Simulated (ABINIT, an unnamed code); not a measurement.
## Aluminum: vibrational entropy S against temperature, fitted and tested on a withheld row

System: Aluminum, 1 Al in the cell, space group Fm-3m. Cell as run: a = 2.853, b = 2.853, c = 2.853 Å, angles 60.0, 60.0, 60.0°, 1 atoms.

Method: DFT PBE, scalar-relativistic, plane waves, PseudoDojo norm-conserving pseudopotentials (ABINIT 10.8.3). Settings shared by all rows: cutoff 16 Ha, 16×16×16 k-mesh, nonlocal form Legendre, Gaussian occupations, smearing width 0.01 Ha, 4×4×4 q-mesh, DOS mesh 19×19×19. The electron-phonon coupling of Aluminum (Fm-3m) is weak, λ = 0.40 with ω_log = 327 K, which gives an estimated Tc of 0.56 K at μ* = 0.13; the meshes were not tested. λ is 0.40 by tetrahedra on the dense mesh and 0.43 by the unnamed code's sums without a broadening; neither is converged in the meshes. These are harmonic frequencies at zero temperature: anharmonic shifts and linewidths and thermal expansion are left out. The cutoff lies under the value recommended for these files.

Harmonic thermodynamic functions per atom, summed over the density of states scaled to three modes an atom; melting is ignored.

Computed values, one withheld:

```tsv
temperature (K)	vibrational entropy S (J/mol-atom/K)
0	0.00
50	1.13
100	6.52
200	18.30
300	27.13
400	33.84
500	?
600	43.60
700	47.37
800	50.65
900	53.56
1000	56.16
```

**Question.** What vibrational entropy S should the row at temperature = 500 K hold? Fit a suitable law to the other rows.

**Law.** At high temperature the harmonic entropy is S = 3R [ln(T/θ₀) + 1] + b/T², with kθ₀ the geometric mean of ħω, so S − 3R ln T is a straight line in 1/T² (3R = 24.943 J/(mol K), T in K). Only rows from 300 K up are used. In symbols, S − 3R ln T = c0 + c1 (10⁴/T²), with vibrational entropy S in J/mol-atom/K.

**Fit.** Least squares on 7 rows: the means are 0.0371096 for 10⁴/T² and -115.87 for S − 3R ln T; the sums about the means are Sxx = 0.00829651 and Sxy = 0.0823091. So c1 = Sxy/Sxx = 9.9209 and c0 = -115.87 − c1 × 0.0371096 = -116.238.

```tsv
temperature (K)	10⁴/T²	S − 3R ln T	computed	fit	computed − fit
300	0.11111	-115.1417	27.13	27.136	-0.006
400	0.0625	-115.6075	33.84	33.830	0.010
600	0.027778	-115.9612	43.60	43.599	0.001
700	0.020408	-116.0362	47.37	47.371	-0.001
800	0.015625	-116.0869	50.65	50.654	-0.004
900	0.012346	-116.1149	53.56	53.559	0.001
1000	0.01	-116.1429	56.16	56.164	-0.004
```

The intercept is 3R (1 − ln θ₀), so θ₀ = exp(1 − c0/3R) = 287 K, or 200 cm⁻¹.

**Prediction.** At temperature = 500 K, 10⁴/T² = 0.04, the fit gives S − 3R ln T = -115.8412, so the law predicts 39.172 J/mol-atom/K. The computed value is 39.18 J/mol-atom/K, 0.008 above the prediction (under 0.1 % of it). The row lies between fitted rows, so this is an interpolation.

Measured cost of this study's runs, whether or not they are used above (ABINIT, PBE, Al, 1 atom, k-mesh 16×16×16, cutoff 16 Ha), on shared hosts:

| run | q-mesh | hardware | wall time |
| --- | --- | --- | --- |
| single point | – | 4 MPI ranks of Intel Xeon at 2.70GHz | 7.2 s |
| phonons by linear response | 4×4×4 | 4 MPI ranks of Intel Xeon at 2.70GHz | 10 min |
| phonon density of states | 4×4×4 | 1 thread of Intel Xeon at 2.70GHz | 0.95 s |

Each time is that of one step. Some steps read the files of earlier runs, which need not all be listed here.

[Host names and launcher messages were left out of these logs when they were recorded.]

[Logs are printed without paths, hosts, clocks, repeated set-up lines and the standing remarks that a program may print on its own settings, such as how far it seeks lower states.]

[Hosts, paths, dates, database ids (printed as entryN), source tags and the programs' standing remarks are cut or masked in the printed files.]
